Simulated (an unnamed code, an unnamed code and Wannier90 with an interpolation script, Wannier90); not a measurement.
An input for the unnamed code (CaC2 (C2/m)):

```yaml
crystal:
  lattice:
    - [3.5788989333, -1.915293625, 0.0]
    - [3.5788989333, 1.915293625, 0.0]
    - [-2.1642492833, 0.0, 7.0929296546]
  atoms:
    - { symbol: Ca, position: [0.79740933, 0.79740933, 0.75351035] }
    - { symbol: Ca, position: [0.20259067, 0.20259067, 0.24648965] }
    - { symbol: C, position: [0.07922243, 0.07922243, 0.56430753] }
    - { symbol: C, position: [0.92077757, 0.92077757, 0.43569247] }
    - { symbol: C, position: [0.45185789, 0.45185789, 0.05825021] }
    - { symbol: C, position: [0.54814211, 0.54814211, 0.94174979] }
kpoints:
  mp_grid: { grid: [6, 6, 2] }
hamiltonian:
  xc: lda
scf:
  occupations: { method: fixed }
  n_extra_bands: 51
output:
  wannier:
    kmesh: [12, 12, 4]
    projections: [{ species: C, l: s, shell: 2 }, { species: C, l: p, shell: 2 }]
    minimise: false
    seedname: w
    disentanglement: { window: [-0.19, 24.94], frozen_window: [-0.19, 7.69] }
```

```sh
dft run input.yaml --threads 4 --pin off --max-ram 18432MiB --backend cpu --events-out ev --progress --plain --runs-dir out
```

Question: Estimate wall time and host memory on 4 threads of Arm Neoverse V1, shared host.

It took 44 s; on shared hardware allow 22 s to 88 s. Peak host memory was 1.8 GiB.

[Paths, hosts, dates, memory and timing lines, banners, echoed tables and standing remarks are left out of the program output.]

[Logs are printed without paths, hosts, clocks, repeated set-up lines and the standing remarks that a program may print on its own settings, such as how far it seeks lower states.]

[Runs of the session that timed out or met a known fault of the program may be left out.]

[Hosts, paths, dates, database ids (printed as entryN), source tags and the programs' standing remarks are cut or masked in the printed files.]
